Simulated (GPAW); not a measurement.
# S K ELNES/XANES of Na2S (Fm-3m) from DFT, part 3 of 3

How does the S K edge of Na2S (Fm-3m) move when the bonds are compressed or stretched?

GPAW 26.7.0; X-ray absorption from dipole matrix elements to empty bands, plane-wave PAW PBE.

So far. Step 4 (Spectrum with FCH, S atom 1): The hole costs E(hole) − E(ground) = 2479.70 eV, and the lowest empty level of the hole cell on the spectrum's mesh lies at 2.67 eV, which puts the zero at 2482.37 eV. One term is added: -16.94 eV, since the hole is spin-paired here and a spin-polarised one costs that much less in the free atom (computed apart). The photon energy is then 2465.43 eV. The functional and the charged cell's background leave an error of a few eV in such absolute values.

The database entry behind the starting cell differs from later determinations by our own check (about 0.15 % long), so it need not match the best structure at ambient conditions.

### Step 8. Spectrum with FCH, S atom 1

Shorter bonds are expected to push antibonding states and scattering resonances up, and longer ones down; the cell is scaled to test that.

Changed against the first core-hole run: volume scale from 1 to 0.97.

File xas.py:

```python
import numpy as np
from ase import Atoms
from ase.parallel import parprint, paropen
from gpaw import GPAW, PW, FermiDirac, Mixer, MixerDif, setup_paths
from gpaw.test import gen
setup_paths.insert(0, '.')
gen('S', name='fch1s', xcname='PBE', corehole=(1, 0, 1), write_xml=True)
from gpaw.mpi import world
world.barrier()

atoms = Atoms('S4Na8',
    cell=[[0, 0, 6.48086417],
     [6.48086417, 0, 0],
     [0, 6.48086417, 0]],
    scaled_positions=[[0, 0, 0],
     [0, 0.5, 0.5],
     [0.5, 0.5, 0],
     [0.5, 0, 0.5],
     [0.75, 0.75, 0.75],
     [0.75, 0.25, 0.25],
     [0.25, 0.25, 0.75],
     [0.25, 0.75, 0.25],
     [0.25, 0.25, 0.25],
     [0.25, 0.75, 0.75],
     [0.75, 0.75, 0.25],
     [0.75, 0.25, 0.75]],
    pbc=True)
atoms.calc = calc = GPAW(legacy_gpaw=True, mode=PW(500), xc='PBE', setups={0: 'fch1s'},
    kpts={'size': (3, 3, 3), 'gamma': True}, occupations=FermiDirac(0.02),
    charge=0, mixer=Mixer(0.1, 5, 50), maxiter=150,
    convergence={'density': 0.0001}, txt='scf.txt')
energy = atoms.get_potential_energy() + calc.get_reference_energy()
ef = calc.get_fermi_level()
out = dict(energy=energy, fermi=ef, forces=atoms.get_forces().tolist())
parprint(f'all-electron energy {energy:.4f} eV, Fermi level {ef:.4f} eV')
ev = np.array([[calc.get_eigenvalues(k, s) for k in range(len(calc.get_ibz_k_points()))] for s in range(calc.get_number_of_spins())])
out['homo'], out['lumo'], out['counts'] = ev[ev < ef].max(), ev[ev > ef].min(), sorted(set((ev < ef).sum((0, 2)).tolist()))
out['filled'] = (ev[:, 0] < ef).sum(1).tolist()

from ase.units import Ha
from gpaw.xas import dipole_matrix_elements
nb = int(calc.get_number_of_electrons() / 2) + 164
top, nb = nb, nb + 8 + nb // 12
nscf = calc.fixed_density(kpts={'size': (3, 3, 3), 'gamma': True}, nbands=nb,
    convergence={'bands': top, 'eigenstates': 1e-5}, maxiter=60, txt='nscf.txt')
cell = atoms.cell.array
ops = [cell.T @ U.T @ np.linalg.inv(cell.T) for U in nscf.wfs.kd.symmetry.op_scc]
filled = [40]  # bands filled in the ground state, by spin
E = np.arange(-6, 34, 0.1)
fwhm = np.interp(E, [4, 25], [0.9, 3.5])
Y, X, zero, highest = 0, 0, 1e9, 1e9
for spin in range(nscf.get_number_of_spins()):
    wfs = nscf.wfs
    A = dipole_matrix_elements(wfs.setups[0])
    eps = np.zeros((wfs.kd.nibzkpts, nb))
    d = np.zeros((3, A.shape[1], wfs.kd.nibzkpts, nb), complex)
    for kpt in wfs.kpt_u:
        if kpt.s == spin and 0 in kpt.P_ani:
            eps[kpt.k] = kpt.eps_n * Ha
            d[:, :, kpt.k] = (kpt.weight * wfs.nspins / 2) ** 0.5 * np.inner(A, kpt.P_ani[0])
    world.sum(eps)
    world.sum(d)
    T = np.einsum('amkn,bmkn->abkn', d, d.conj()).real
    T = sum(np.einsum('ai,ijkn,bj->abkn', R, T, R) for R in ops) / len(ops)
    empty = np.ones_like(eps, bool) & (np.arange(nb) >= filled[spin])
    zero, highest = min(zero, eps[empty].min()), min(highest, eps[:, top - 1].min())
    lines = [(eps, T, empty)] if spin == 0 else lines + [(eps, T, empty)]
for eps, T, empty in lines:
    f = np.einsum('aakn->akn', T).reshape(3, -1)
    x = eps.ravel() - zero
    w = np.interp(x, E, fwhm) / 2.35482
    g = np.exp(-0.5 * ((E[:, None] - x) / w) ** 2) / (w * (2 * np.pi) ** 0.5)
    Y = Y + (f * empty.ravel()) @ g.T
    X = X + (f * ~empty.ravel()) @ g.T
out.update(E=E.round(2).tolist(), xas=Y.tolist(), xes=X.tolist(), zero=zero, valid=highest - zero, nk=len(eps), nb=nb)
for i in range(0, len(E), 10):
    parprint(f'{E[i]:7.2f}', *(f'{v:10.3e}' for v in Y[:, i]))
import json
with paropen('out.json', 'w') as f:
    json.dump(out, f)
```

Launch:

```console
$ OMP_NUM_THREADS=1 mpirun -n 2 gpaw python xas.py
```

Numbers of over 12 decimals in the logs are rounded to 6 here.

What it wrote:

```text
Input parameters:
  convergence: {density: 0.0001}
  kpts: {gamma: True,
         size: (3, 3, 3)}
  maxiter: 150
  mixer: {backend: pulay,
          beta: 0.1,
          method: separate,
          nmaxold: 5,
          weight: 50}
  mode: {ecut: 500.0,
         name: pw}
  occupations: {fixmagmom: False,
                name: fermi-dirac,
                width: 0.02}
  setups: {0: fch1s}
  xc: PBE

Initialize ...

[...]
*p    :     0.281008
*d    :     0.000000
--------------------------------

Diagonalizing with gridspacing h=0.050

state   all-electron     PAW
-------------------------------
3s:      -1.143740    -1.144551
3p:      -0.718992    -0.719674
*d:                   -0.150764
*f:                   -0.016520
-------------------------------
all-electron energy -76339.7422 eV, Fermi level 1.2152 eV
[...]
32.00  2.627e-06  2.627e-06  2.627e-06
  33.00  2.572e-06  2.572e-06  2.572e-06
[key lines of the parts left out:]
Converged after 15 iterations.
Dipole moment: (-0.000000, -0.000000, 0.000000) |e|*Ang
Free energy:    -54.524470
Fermi level: 1.21521
```

The job ended after 1.9 min (2 MPI ranks of Arm Neoverse V1, shared host; peak memory 0.44 GiB).

| E (eV) | first run | this run |
| --- | --- | --- |
| -2.0 | 0.00 | 0.00 |
| -1.0 | 0.00 | 0.00 |
| 0.0 | 0.01 | 0.01 |
| 1.0 | 0.22 | 0.22 |
| 2.0 | 0.72 | 0.72 |
| 3.0 | 0.80 | 0.78 |
| 4.0 | 1.95 | 1.85 |
| 5.0 | 1.85 | 1.88 |
| 6.0 | 0.58 | 0.67 |
| 7.0 | 0.45 | 0.41 |
| 8.0 | 0.61 | 0.60 |
| 9.0 | 0.99 | 0.93 |
| 10.0 | 1.53 | 1.48 |
| 11.0 | 1.62 | 1.63 |
| 12.0 | 1.10 | 1.20 |
| 13.0 | 0.87 | 0.83 |
| 14.0 | 1.19 | 1.13 |
| 15.0 | 1.13 | 1.17 |
| 16.0 | 1.00 | 1.01 |
| 17.0 | 0.99 | 1.00 |
| 18.0 | 0.95 | 0.99 |
| 19.0 | 0.89 | 0.92 |
| 20.0 | 0.85 | 0.87 |
| 21.0 | 0.79 | 0.82 |
| 22.0 | 0.68 | 0.72 |
| 23.0 | 0.56 | 0.60 |
| 24.0 | 0.46 | 0.48 |
| 25.0 | 0.42 | 0.41 |
| 26.0 | 0.49 | 0.43 |
| 27.0 | 0.65 | 0.55 |
| 28.0 | 0.83 | 0.72 |
| 29.0 | 0.97 | 0.87 |
| 30.0 | 1.05 | 0.99 |
| 31.0 | 1.07 | 1.04 |
| 32.0 | 1.05 | 1.05 |

The scaled spectrum changes by 5 % r.m.s. The highest intensity below 16 eV goes from 4.3 eV (2.06) to 4.4 eV (2.02).

The photon energy of the zero moves by +0.08 eV.

### Step 9. Reference energy of the supercell

The cell changes for the next run, so it gets a reference energy of its own.

The cell differs from the one that the last finished run ended in (a 6.481 → 6.612 Å, b 6.481 → 6.612 Å, c 6.481 → 6.612 Å).

File scf.py:

```python
import numpy as np
from ase import Atoms
from ase.parallel import parprint, paropen
from gpaw import GPAW, PW, FermiDirac, Mixer, MixerDif, setup_paths
from gpaw.test import gen
setup_paths.insert(0, '.')
gen('S', name='nch1s', xcname='PBE', corehole=(1, 0, 0), write_xml=True)
from gpaw.mpi import world
world.barrier()

atoms = Atoms('S4Na8',
    cell=[[0, 0, 6.611826],
     [6.611826, 0, 0],
     [0, 6.611826, 0]],
    scaled_positions=[[0, 0, 0],
     [0, 0.5, 0.5],
     [0.5, 0.5, 0],
     [0.5, 0, 0.5],
     [0.75, 0.75, 0.75],
     [0.75, 0.25, 0.25],
     [0.25, 0.25, 0.75],
     [0.25, 0.75, 0.25],
     [0.25, 0.25, 0.25],
     [0.25, 0.75, 0.75],
     [0.75, 0.75, 0.25],
     [0.75, 0.25, 0.75]],
    pbc=True)
atoms.calc = calc = GPAW(legacy_gpaw=True, mode=PW(500), xc='PBE', setups={0: 'nch1s'},
    kpts={'size': (3, 3, 3), 'gamma': True}, occupations=FermiDirac(0.02),
    charge=0, mixer=Mixer(0.1, 5, 50), maxiter=150,
    convergence={'density': 0.0001}, txt='scf.txt')
energy = atoms.get_potential_energy() + calc.get_reference_energy()
ef = calc.get_fermi_level()
out = dict(energy=energy, fermi=ef, forces=atoms.get_forces().tolist())
parprint(f'all-electron energy {energy:.4f} eV, Fermi level {ef:.4f} eV')
ev = np.array([[calc.get_eigenvalues(k, s) for k in range(len(calc.get_ibz_k_points()))] for s in range(calc.get_number_of_spins())])
out['homo'], out['lumo'], out['counts'] = ev[ev < ef].max(), ev[ev > ef].min(), sorted(set((ev < ef).sum((0, 2)).tolist()))
out['filled'] = (ev[:, 0] < ef).sum(1).tolist()
import json
with paropen('out.json', 'w') as f:
    json.dump(out, f)
```

Launch:

```console
$ OMP_NUM_THREADS=1 mpirun -n 2 gpaw python scf.py
```

What it wrote:

```text
Input parameters:
  convergence: {density: 0.0001}
  kpts: {gamma: True,
         size: (3, 3, 3)}
  maxiter: 150
  mixer: {backend: pulay,
          beta: 0.1,
          method: separate,
          nmaxold: 5,
          weight: 50}
  mode: {ecut: 500.0,
         name: pw}
  occupations: {fixmagmom: False,
                name: fermi-dirac,
                width: 0.02}
  setups: {0: nch1s}
  xc: PBE

Initialize ...

[...]
--------------------------------
3s(2) :    -0.634076     1.192540
*s    :     0.365924
3p(4) :    -0.257545     0.999977
*p    :     0.742455
*d    :     0.000000
--------------------------------

Diagonalizing with gridspacing h=0.050

state   all-electron     PAW
-------------------------------
3s:      -0.634076    -0.634693
3p:      -0.257545    -0.257957
*d:                    0.042231
*f:                    0.074234
-------------------------------
all-electron energy -78819.3211 eV, Fermi level 0.5803 eV
[key lines of the parts left out:]
Converged after 11 iterations.
Dipole moment: (-0.000000, -0.000000, -0.000000) |e|*Ang
Free energy:    -39.957212
Fermi level: 0.58028
```

Wall time 19 s (2 MPI ranks); peak memory 0.29 GiB.

Reference energy: -78819.321 eV with the cores included.

### Step 10. Spectrum with FCH, S atom 1

Shorter bonds are expected to push antibonding states and scattering resonances up, and longer ones down; the cell is scaled to test that.

Changed against the first core-hole run: volume scale from 1 to 1.03.

xas.py, as its differences from that of step 8:

```diff
@@ -11,5 +11,5 @@
 atoms = Atoms('S4Na8',
-    cell=[[0, 0, 6.48086417],
-     [6.48086417, 0, 0],
-     [0, 6.48086417, 0]],
+    cell=[[0, 0, 6.611826],
+     [6.611826, 0, 0],
+     [0, 6.611826, 0]],
     scaled_positions=[[0, 0, 0],
@@ -41,3 +41,3 @@
 from gpaw.xas import dipole_matrix_elements
-nb = int(calc.get_number_of_electrons() / 2) + 164
+nb = int(calc.get_number_of_electrons() / 2) + 174
 top, nb = nb, nb + 8 + nb // 12
```

Launch:

```console
$ OMP_NUM_THREADS=1 mpirun -n 2 gpaw python xas.py
```

What it wrote:

```text
Input parameters:
  convergence: {density: 0.0001}
  kpts: {gamma: True,
         size: (3, 3, 3)}
  maxiter: 150
  mixer: {backend: pulay,
          beta: 0.1,
          method: separate,
          nmaxold: 5,
          weight: 50}
  mode: {ecut: 500.0,
         name: pw}
  occupations: {fixmagmom: False,
                name: fermi-dirac,
                width: 0.02}
  setups: {0: fch1s}
  xc: PBE

Initialize ...

[...]
*p    :     0.281008
*d    :     0.000000
--------------------------------

Diagonalizing with gridspacing h=0.050

state   all-electron     PAW
-------------------------------
3s:      -1.143740    -1.144551
3p:      -0.718992    -0.719674
*d:                   -0.150764
*f:                   -0.016520
-------------------------------
all-electron energy -76339.4812 eV, Fermi level 0.8753 eV
[...]
32.00  2.546e-06  2.546e-06  2.546e-06
  33.00  2.481e-06  2.481e-06  2.481e-06
[key lines of the parts left out:]
Converged after 13 iterations.
Dipole moment: (-0.000000, -0.000000, -0.000000) |e|*Ang
Free energy:    -54.263408
Fermi level: 0.87532
```

It took 1.9 min on 2 MPI ranks; peak memory 0.46 GiB.

| E (eV) | first run | this run |
| --- | --- | --- |
| -2.0 | 0.00 | 0.00 |
| -1.0 | 0.00 | 0.00 |
| 0.0 | 0.01 | 0.01 |
| 1.0 | 0.22 | 0.22 |
| 2.0 | 0.72 | 0.73 |
| 3.0 | 0.80 | 0.82 |
| 4.0 | 1.95 | 2.04 |
| 5.0 | 1.85 | 1.80 |
| 6.0 | 0.58 | 0.52 |
| 7.0 | 0.45 | 0.49 |
| 8.0 | 0.61 | 0.62 |
| 9.0 | 0.99 | 1.05 |
| 10.0 | 1.53 | 1.58 |
| 11.0 | 1.62 | 1.58 |
| 12.0 | 1.10 | 1.02 |
| 13.0 | 0.87 | 0.93 |
| 14.0 | 1.19 | 1.22 |
| 15.0 | 1.13 | 1.09 |
| 16.0 | 1.00 | 0.99 |
| 17.0 | 0.99 | 0.97 |
| 18.0 | 0.95 | 0.92 |
| 19.0 | 0.89 | 0.87 |
| 20.0 | 0.85 | 0.84 |
| 21.0 | 0.79 | 0.76 |
| 22.0 | 0.68 | 0.65 |
| 23.0 | 0.56 | 0.53 |
| 24.0 | 0.46 | 0.44 |
| 25.0 | 0.42 | 0.45 |
| 26.0 | 0.49 | 0.58 |
| 27.0 | 0.65 | 0.76 |
| 28.0 | 0.83 | 0.94 |
| 29.0 | 0.97 | 1.05 |
| 30.0 | 1.05 | 1.08 |
| 31.0 | 1.07 | 1.07 |
| 32.0 | 1.05 | 1.04 |

The scaled spectrum changes by 4 % r.m.s. The highest intensity below 16 eV goes from 4.3 eV (2.06) to 4.2 eV (2.10).

The photon energy of the zero moves by -0.07 eV.

### Step 11. The volumes side by side

| volume | nearest distance (Å) | shift of the zero (eV) | maximum 1 (eV above own zero) | maximum 2 (eV above own zero) | maximum 3 (eV above own zero) | maximum 4 (eV above own zero) |
| --- | --- | --- | --- | --- | --- | --- |
| 0.91 | 2.747 | +0.23 | 2.5 | 4.5 | 11.3 | 15.0 |
| 0.97 | 2.806 | +0.08 | 2.5 | 4.4 | 10.9 | 14.5 |
| 1 | 2.835 | +0.00 | 2.5 | 4.3 | 10.7 | 14.3 |
| 1.03 | 2.863 | -0.07 | 2.5 | 4.2 | 10.5 | 14.1 |

The curves, each shifted by its zero's change so that they share one photon-energy axis, counted from the zero at V × 1:

| E (eV) | V × 0.91 | V × 0.97 | V × 1 | V × 1.03 |
| --- | --- | --- | --- | --- |
| -2.0 | 0.00 | 0.00 | 0.00 | 0.00 |
| -1.0 | 0.00 | 0.00 | 0.00 | 0.00 |
| 0.0 | 0.00 | 0.00 | 0.01 | 0.01 |
| 1.0 | 0.14 | 0.19 | 0.22 | 0.24 |
| 2.0 | 0.62 | 0.67 | 0.72 | 0.79 |
| 3.0 | 0.81 | 0.80 | 0.80 | 0.83 |
| 4.0 | 1.36 | 1.77 | 1.95 | 2.08 |
| 5.0 | 1.92 | 1.91 | 1.85 | 1.73 |
| 6.0 | 1.26 | 0.77 | 0.58 | 0.47 |
| 7.0 | 0.33 | 0.39 | 0.45 | 0.51 |
| 8.0 | 0.55 | 0.60 | 0.61 | 0.63 |
| 9.0 | 0.70 | 0.88 | 0.99 | 1.09 |
| 10.0 | 1.28 | 1.45 | 1.53 | 1.60 |
| 11.0 | 1.55 | 1.63 | 1.62 | 1.56 |
| 12.0 | 1.53 | 1.25 | 1.10 | 0.98 |
| 13.0 | 0.94 | 0.82 | 0.87 | 0.95 |
| 14.0 | 0.88 | 1.11 | 1.19 | 1.22 |
| 15.0 | 1.20 | 1.19 | 1.13 | 1.08 |
| 16.0 | 1.11 | 1.02 | 1.00 | 0.99 |
| 17.0 | 1.00 | 1.00 | 0.99 | 0.96 |
| 18.0 | 1.04 | 0.99 | 0.95 | 0.92 |
| 19.0 | 1.02 | 0.93 | 0.89 | 0.87 |
| 20.0 | 0.95 | 0.87 | 0.85 | 0.83 |
| 21.0 | 0.89 | 0.82 | 0.79 | 0.75 |
| 22.0 | 0.82 | 0.73 | 0.68 | 0.64 |
| 23.0 | 0.72 | 0.61 | 0.56 | 0.52 |
| 24.0 | 0.59 | 0.49 | 0.46 | 0.44 |
| 25.0 | 0.48 | 0.41 | 0.42 | 0.46 |
| 26.0 | 0.40 | 0.43 | 0.49 | 0.59 |
| 27.0 | 0.40 | 0.54 | 0.65 | 0.78 |
| 28.0 | 0.48 | 0.70 | 0.83 | 0.95 |
| 29.0 | 0.62 | 0.86 | 0.97 | 1.05 |
| 30.0 | 0.76 | 0.98 | 1.05 | 1.08 |
| 31.0 | 0.88 | 1.04 | 1.07 | 1.07 |
| 32.0 | 0.97 | 1.05 | 1.05 | 1.04 |

### Step 12. Summary of results

| Property | Result |
| --- | --- |
| absorber and edge | S K, atom 1 of the ground-state input (counted from 1) |
| surroundings | 8 Na at 2.83 Å (cubic, site symmetry m-3m) |
| highest intensity below 16 eV | 4.3 eV above the zero, height 2.06 |
| photon energy of the zero, with the added terms | 2465.4 eV (raw 2482.4 eV; uncertain by a few eV) |

What this shows: From V × 0.91 to V × 1.03 the nearest distance grows by 0.116 Å and the zero moves by -0.30 eV. Above their own zero, the maxima move from 2.5 to 2.5 eV, from 4.5 to 4.2 eV, from 11.3 to 10.5 eV and from 15.0 to 14.1 eV. The S K edge of atom 1, with 8 Na at 2.83 Å (cubic, site symmetry m-3m), has its highest intensity of the first 16 eV at 4.3 eV above the zero, near 2470 eV in photon energy (uncertain by a few eV), 2.1 times the mean level of the first 20 eV (Gaussian full width 0.9 eV up to 4 eV, rising linearly to 3.5 eV at 25 eV). The mesh is coarse (0.32 Å⁻¹ between points), so small maxima may be mesh ripples. Lifetime broadening is put in by hand, and intensities beyond about 20 eV depend on it and on the partial waves; weight that the partial waves miss at high energy is lost. The structure is a published determination, not relaxed.

[Banner, clock and machine lines of the logs are left out without a mark of their own.]

[Logs are printed without paths, hosts, clocks, repeated set-up lines and the standing remarks that a program may print on its own settings, such as how far it seeks lower states.]

[Hosts, paths, dates, database ids (printed as entryN), source tags and the programs' standing remarks are cut or masked in the printed files.]

[Lists of maxima count a maximum above −3 eV only where it reaches 4 % of the highest in the window and stands out from its surroundings by 2 % of it (1.5 % where it reaches 55 %); shoulders and weaker maxima are passed over, and of the rest the first, up to two pre-edge ones and the few strongest are named.]
